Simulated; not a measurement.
# The self-interstitial Mg_i (4-fold void) in MgH2 (P4_2/mnm) at charge +1, part 2 of 2

One charge state (+1) of a self-interstitial in MgH2 (P4_2/mnm), run in a cell of 72 host atoms with 1 Mg put in.

Plane-wave PAW DFT, PBEsol and r2SCAN; relaxation and single points of a defect supercell at fixed charge in a uniform background.

So far: The structure; Relaxing the atoms, PBEsol.

## Step 3: Levels and charges at this geometry

Level of this step: plane-wave PAW DFT, PBEsol; single point of a charged defect supercell on the structure relaxed with PBEsol.

Defect states can disperse in a cell of this size, so the energy is taken again at a 2×2×2 shifted mesh, on the relaxed structure. This run also reports how far each state near the gap is spread, and the spin density at the nuclei.

The sampling is now a 2×2×2 shifted mesh.

qp1_M1.point/input.yaml reads:

```yaml
crystal:
  checkpoint: "../qp1_M1.relax.run"
  host: checkpoint
total_charge: 1
basis:
  ecutwfc: 420
  xc_grid: 2
hamiltonian:
  xc: pbesol
kpoints:
  mp_grid: { grid: [2, 2, 2], shift: [0.5, 0.5, 0.5] }
magnetization:
  spin_polarized: true
  initial_magnetization: 1
  spin_locking: { lock_magnetization: hard }
scf:
  occupations: { method: fermi_dirac, width: 0.01 }
  max_iter: 60
output:
  forces: true
  eigenvalues: true
  charged_corrections:
    epsilon: [4.16, 4.16, 4.21]
    static_epsilon: [11.89, 11.89, 8.5]
    defect_position: [0.25, 0.0, 0.75]
  eigenstates: { localisation: true }
  populations: true
  efg: {}
checkpoint:
  read: "../qp1_M1.relax.run"
  write: "../qp1_M1.point.run"
  compress: false
  write_wavefunctions: false
  write_every: 100000
```

On the command line:

```bash
$ dft run input.yaml --threads 4 --pin off --max-ram 7536MiB --backend cpu --events-out ev --progress --plain --runs-dir out
```

Numbers of over 12 decimals in the logs are rounded to 6 here.

Output:

```text
[...]
crystal.checkpoint: the structure is that of <dir>, a `relax` run, at its step 7: its result, under pbesol at a charge of 1 e; 73 atoms read, 0 with a starting moment; crystal.structure_sha256 for this input is
[...]
Crystal: 73 atoms, lattice volume = 723.489 Å³
Basis set: ecut = 420 eV, 14111 PW (Γ), exchange–correlation on 120×120×128 points (8 copies of the dense FFT grid, shifted against one another)
Bands: 222, of which v1, the nominal top of the filled ones, is band 149 counted from 1 (148 counted from 0)
Symmetry: 1 space group operations
[...]
k-points: 4 of 8 (time reversal used)
[...]
Starting moments: Σ|m| = 1 μB on 73 of 73 sites; this step starts from the density that it was given
[...]
iter 1 solved again at ethr=3.77e-6 eV; its pass at ethr=3.10e-3 eV (dr2=1.12e-2 eV) is discarded
[...]
SCF iter   7: F=-48568.114242 eV  HF=-48568.114242 eV  |F-HF|=1.09e-10  |Δ(HF+E_count)|=   4.63e-9  Δρ=1.05e-7 (↑1.05e-7 ↓9.01e-8)  dr2=1.67e-10  dr2_m=2.07e-11  M=1.000 μB ∫|m|=1.083 μB  ethr=1.38e-12  ⟨swp⟩=2.6  Hψ=3093  notcnv=0
SCF 1 converged in 7 iterations: F = -48568.114242 eV  dr2 = 1.67e-10
[...]
SCF converged after 7 iterations
Stability checked in part: among states of this total moment the steps that led to this state did not find it unstable. No probe was made; neither looks for a lower state of another moment (fixed_total_moment; see scf.lower_state_search)
Magnetization: 1.0000 μB (149.0000 up, 148.0000 down)
Absolute magnetization: 1.0833 μB (∫|ρ↑−ρ↓|, with the PAW one-centre terms)
[...]
Per-site moments (μB) at R_I (Å): [(0.00434152, 0.793679), (0.00410769, 0.771070), (0.000418899, 0.757722), [... 70 left out ...]
Free energy (F): -48568.114242 eV
[...]
Internal energy: -48568.114242 eV  (E = F + TS)
E sigma→0 (E₀):  -48568.114242 eV
Fermi energy:    5.829993 (↑ 6.071566, ↓ 4.039672) eV
[...]
--- Forces (eV/Å), atoms counted from 1 ---
  atom   1  Mg     0.00049660     0.02686632    -0.00983066
  atom   2  Mg    -0.00603401    -0.00251715     0.00565649
  [... 2 atoms left out ...]
  atom   5  H     -0.00876699    -0.00046398    -0.06203475
  [... 4 atoms left out ...]
  atom  10  H     -0.00098059    -0.00430609    -0.02007080
  [... 3 atoms left out ...]
  atom  14  Mg     0.00827713     0.00202463     0.02829887
  [... 1 atom left out ...]
  atom  16  H     -0.00237007    -0.01633798     0.00087321
  atom  17  H     -0.00850255     0.00119500    -0.03915899
  [... 3 atoms left out ...]
  atom  21  H      0.01076959    -0.00479586     0.04381085
  [... 11 atoms left out ...]
  atom  33  H      0.00736460    -0.00229807     0.06056227
  [... 2 atoms left out ...]
  atom  36  H      0.00381135     0.01701890    -0.00421914
  [... 13 atoms left out ...]
  atom  50  Mg    -0.00368821     0.00150005    -0.00785150
  [... 22 atoms left out ...]
  atom  73  Mg     0.00108889     0.00168853     0.00586817
  max |Σ_I F_I| component: 3.62e-7 eV/Å
--- PAW observables at the nuclei: V_zz in 10²¹ V/m², potentials from the cell's mean, atoms counted from 1 ---
  [... 8 lines on atoms farther from the defect left out ...]
  atom   5  H  V_zz =    -0.317472   η = 0.5846   by run symmetry: allowed
            electrostatic potential = -38.107255 V   contact ρ = 2.740648 e/Å³   contact ρ_s (e/Å³): all electrons -0.009056, valence -0.009116
  [... 8 lines on atoms farther from the defect left out ...]
  atom  10  H  V_zz =    -0.532611   η = 0.7856   by run symmetry: allowed
[...]
atom  14  Mg V_zz =    -0.861916   η = 0.5833   by run symmetry: allowed
[...]
atom  16  H  V_zz =    +0.175549   η = 0.7699   by run symmetry: allowed
[...]
atom  17  H  V_zz =    -0.311892   η = 0.5455   by run symmetry: allowed
[...]
atom  21  H  V_zz =    -0.316652   η = 0.5023   by run symmetry: allowed
[...]
atom  33  H  V_zz =    -0.316239   η = 0.6679   by run symmetry: allowed
[...]
atom  36  H  V_zz =    +0.177552   η = 0.7407   by run symmetry: allowed
[...]
atom  50  Mg V_zz =    -0.877228   η = 0.5634   by run symmetry: allowed
[...]
atom  73  Mg V_zz =    -1.331424   η = 0.6578   by run symmetry: allowed
[...]
F Makov-Payne    = n/a  (the rows are of the electrons' constant alone; dft place-levels tells what screens the charge)
[...]
--- Band table (eV; the first three rows and the last of 8) ---
[...]
[... further k-points left out ...]
--- Löwdin populations: 73 sites ---
  site symbol       q [e]    m [muB]
     0     Mg      8.5836     0.0323
     1     Mg      8.6036     0.0333
  [... 2 atoms left out ...]
     4      H      1.6541    -0.0006
  [... 4 atoms left out ...]
     9      H      1.6652    -0.0005
  [... 3 atoms left out ...]
    13     Mg      8.6060     0.0358
  [... 1 atom left out ...]
    15      H      1.6389    -0.0012
    16      H      1.6523    -0.0008
  [... 3 atoms left out ...]
    20      H      1.6530    -0.0008
  [... 11 atoms left out ...]
    32      H      1.6534    -0.0006
  [... 2 atoms left out ...]
    35      H      1.6382    -0.0012
  [... 13 atoms left out ...]
    49     Mg      8.6041     0.0333
  [... 22 atoms left out ...]
    72     Mg      8.6574     0.0054
  spilling = 0.008228 (of n_electrons = 297.000000)
```

The job ended after 38 s (4 threads of Intel Xeon 6975P-C (Granite Rapids), shared host; peak memory 3.3 GiB).

Reading the cycles: dr2 is the Hartree energy of the density residual (eV), the measure of convergence; HF is the Harris–Foulkes estimate of the energy, which meets the free energy F at convergence.

Under PBEsol at a 2×2×2 shifted mesh the largest force component on this structure is 0.06 eV/Å.

States next to the filling edge at the first k-point, on the run's own zero (eigenstates.tsv). The participation number counts the atoms that a state is spread over, of 73; bands count from 0.

```tsv
spin	band	energy (eV)	occupation	participation	largest share on	share
down	142	1.794	1.00	43.3	H57	0.04
down	143	1.843	1.00	35.2	H70	0.06
down	144	1.903	1.00	39.4	H71	0.05
down	145	1.925	1.00	31.3	H11	0.06
down	146	2.028	1.00	31.0	H10	0.06
down	147	2.211	1.00	35.4	H65	0.06
down	148	5.861	0.00	66.9	Mg31	0.02
down	149	6.436	0.00	49.3	H36	0.04
down	150	6.551	0.00	63.3	H21	0.03
down	151	6.698	0.00	64.9	H35	0.02
down	152	6.750	0.00	64.4	H17	0.03
up	143	1.830	1.00	35.5	H70	0.06
up	144	1.889	1.00	39.2	H71	0.05
up	145	1.911	1.00	31.5	H11	0.06
up	146	2.014	1.00	31.1	H10	0.06
up	147	2.198	1.00	35.4	H65	0.06
up	148	5.780	1.00	66.7	Mg31	0.02
up	149	6.354	0.00	48.7	H36	0.04
up	150	6.477	0.00	62.7	H17	0.03
up	151	6.628	0.00	64.5	H16	0.03
up	152	6.678	0.00	65.0	H17	0.03
up	153	6.736	0.00	48.3	Mg13	0.05
```

Under PBEsol at the first k-point of a 2×2×2 shifted mesh, the highest filled state is spin up, spread over 67 of 73 atoms, and the lowest empty one, 0.08 eV above it, is spin down, spread over 67 of 73 atoms.

Löwdin populations of the atoms near the centre, and their excess over far atoms of the same element, which can also hold differences between inequivalent host sites (the log counts sites from 0):

```tsv
atom	distance from the centre (Å)	electrons	excess
Mg73	0.72	8.657	0.082
H17	1.59	1.652	-0.015
H33	1.60	1.653	-0.014
H16	1.99	1.639	-0.028
H36	2.00	1.638	-0.029
H21	2.50	1.653	-0.014
H5	2.53	1.654	-0.013
Mg50	2.61	8.604	0.029
```

The atoms' spheres hold 0.12 of the 1 μB, none over 0.01 μB.

Isotropic hyperfine couplings from the contact spin densities (Fermi contact term with core polarisation, no dipolar part), the largest:

```tsv
atom	isotope	distance from the centre (Å)	contact spin density (e/Å³)	A (MHz)
Mg31	25Mg	2.84	0.471	-19.1
Mg13	25Mg	2.83	0.462	-18.8
Mg14	25Mg	2.62	0.451	-18.3
Mg38	25Mg	3.37	0.448	-18.2
Mg50	25Mg	2.61	0.423	-17.1
Mg2	25Mg	3.37	0.422	-17.1
Mg1	25Mg	4.34	0.404	-16.4
Mg19	25Mg	4.33	0.403	-16.4
Mg25	25Mg	3.15	0.401	-16.3
Mg7	25Mg	3.14	0.401	-16.3
```

## Step 4: Single point, r2SCAN

r2SCAN on the same structure is run to see how far the result rests on the functional, though not on the errors that semilocal functionals share; the sampling changes too, to one point at (¼, ¼, ¼), so differences hold both changes.

The sampling is now one point at (¼, ¼, ¼).

qp1_M1.r2scan/input.yaml reads:

```yaml
crystal:
  checkpoint: "../qp1_M1.relax.run"
  host: checkpoint
total_charge: 1
basis:
  ecutwfc: 500
  xc_grid: 2
hamiltonian:
  xc: r2scan
kpoints:
  mp_grid: { grid: [1, 1, 1], shift: [0.25, 0.25, 0.25] }
magnetization:
  spin_polarized: true
  initial_magnetization: 1
  spin_locking: { lock_magnetization: hard }
scf:
  occupations: { method: fermi_dirac, width: 0.01 }
  max_iter: 60
output:
  forces: true
  eigenvalues: true
  charged_corrections:
    epsilon: [4.16, 4.16, 4.21]
    static_epsilon: [11.89, 11.89, 8.5]
    defect_position: [0.25, 0.0, 0.75]
checkpoint:
  write: "../qp1_M1.r2scan.run"
  compress: false
  write_wavefunctions: false
  write_every: 100000
```

Output:

```text
[...]
Warning: This run holds its total moment fixed (magnetization.spin_locking.lock_magnetization: hard) and mixes its density by anderson or broyden (scf.mixing.algorithm, typed or taken by auto). [...]
[...]
Crystal: 73 atoms, lattice volume = 723.489 Å³
Basis set: ecut = 500 eV, 18381 PW (Γ), exchange–correlation on 144×144×144 points (8 copies of the dense FFT grid, shifted against one another)
Bands: 222, of which v1, the nominal top of the filled ones, is band 149 counted from 1 (148 counted from 0)
Symmetry: 1 space group operations
[...]
k-points: 1
[...]
Starting moments: Σ|m| = 1 μB on 73 of 73 sites
[...]
--- Forces (eV/Å), atoms counted from 1 ---
  atom   1  Mg     0.02533714     0.02513688     0.02482046
  atom   2  Mg    -0.01008391    -0.01938093     0.01843661
  [... 2 atoms left out ...]
  atom   5  H      0.02650261    -0.03206701    -0.01025904
  [... 4 atoms left out ...]
  atom  10  H      0.02327020    -0.00244992    -0.01553304
  [... 3 atoms left out ...]
  atom  14  Mg    -0.00089117    -0.02438979    -0.02749420
  [... 1 atom left out ...]
  atom  16  H     -0.09571373    -0.10021245    -0.00245542
  atom  17  H      0.03478357    -0.03209520     0.00319417
  [... 3 atoms left out ...]
  atom  21  H     -0.02927524     0.02702568     0.00052880
  [... 11 atoms left out ...]
  atom  33  H     -0.03126581     0.03409691     0.00884467
  [... 2 atoms left out ...]
  atom  36  H      0.09775604     0.10149271    -0.00301032
  [... 13 atoms left out ...]
  atom  50  Mg    -0.00117222     0.01867460    -0.02093746
  [... 22 atoms left out ...]
  atom  73  Mg    -0.00025227     0.00040562     0.00815430
  max |Σ_I F_I| component: 1.18e-3 eV/Å
[...]
--- Band table (eV) ---
[...]
[key lines of the parts left out:]
SCF converged after 13 iterations
Magnetization: 1.0000 μB (149.0000 up, 148.0000 down)
Free energy (F): -48946.707608 eV
Fermi energy:    6.308483 (↑ 6.534477, ↓ 4.134387) eV
```

Elapsed: 19 s, on 4 threads; peak memory 2.5 GiB.

Under r2SCAN at one point at (¼, ¼, ¼) the largest force component on this structure is 0.10 eV/Å, so it isn't at rest in these settings. Filled and empty levels lie 0.16 eV apart, against 0.12 eV under PBEsol at the same k-points.

The atoms' spheres hold 0.13 of the 1 μB, none over 0.01 μB.

From the caveats of place-levels on the PBEsol run of this state at a 2×2×2 shifted mesh, each cut to its opening words:

- charge +1 (1 μB): how wide its charge is, is not read beside other atoms or cores, and a band state would take no correction
- charge +1 (1 μB): its displacements don't fall off away from the defect: farther atoms stand 0.072 Å off the host's places

## Step 5: Outcome

- charge: +1
- total moment: 1.00 μB, locked in the input
- energy gained in the first finished relaxation of this state as set up: 3.71 eV, from the start as set up
- largest displacement from the places given at the start (PBEsol): 0.73 Å
- neighbours of Mg73 (PBEsol): H 1.86, H 1.86, H 1.96, H 1.97, H 1.97, H 1.99 Å
- highest filled state at the first k-point: spin up, spread over 67 of 73 atoms
- lowest empty state at the first k-point: 0.08 eV above it, spin down, spread over 67 of 73 atoms

In words: At charge +1 the cell relaxes by 3.71 eV from its start (a figure that depends in part on that start) in its first finished relaxation; after the last one (PBEsol) atoms stand up to 0.73 Å from the places given at the start; at the first k-point the highest filled state is spread over 67 of 73 atoms and the lowest empty one lies 0.08 eV above it. place-levels (PBEsol) holds charge +1 at 1 μB, and puts (+2/+1) at 3.04 eV and (+1/0) at 3.38 eV above the valence top, with a gap of 3.47 eV. The energy fell by 3.708 eV from the randomly displaced start; against the sites as typed, Mg73 ends farthest off, by 0.73 Å, once the mean shift is taken out. Mg73 ends 0.72 Å from where it was put, so the defect's name tells the start alone. Against a neutral run at the same places, place-levels reads the difference in charge as wide (3.39 Å where it is widest against the cell, wide from 1.56 Å); the carrier so read can be that of either run. Under PBEsol the spin or a carrier reads as spread out; as far as it is, those hyperfine couplings shrink as the cell grows and aren't those of a centre alone. What this leaves open: the images are only 9.0 Å apart; PBEsol makes the gap too small and tends to spread out bound carriers.

[Logs are printed without paths, hosts, clocks, repeated set-up lines and the standing remarks that a program may print on its own settings, such as how far it seeks lower states.]

[Hosts, paths, dates, database ids (printed as entryN), source tags and the programs' standing remarks are cut or masked in the printed files.]

[A defect's name tells the site on which it was built; relaxed atoms can leave that site.]

[For some hosts the program warned that the k-mesh of the response run may be too coarse for force constants and the static dielectric constant; such warnings are not shown here.]
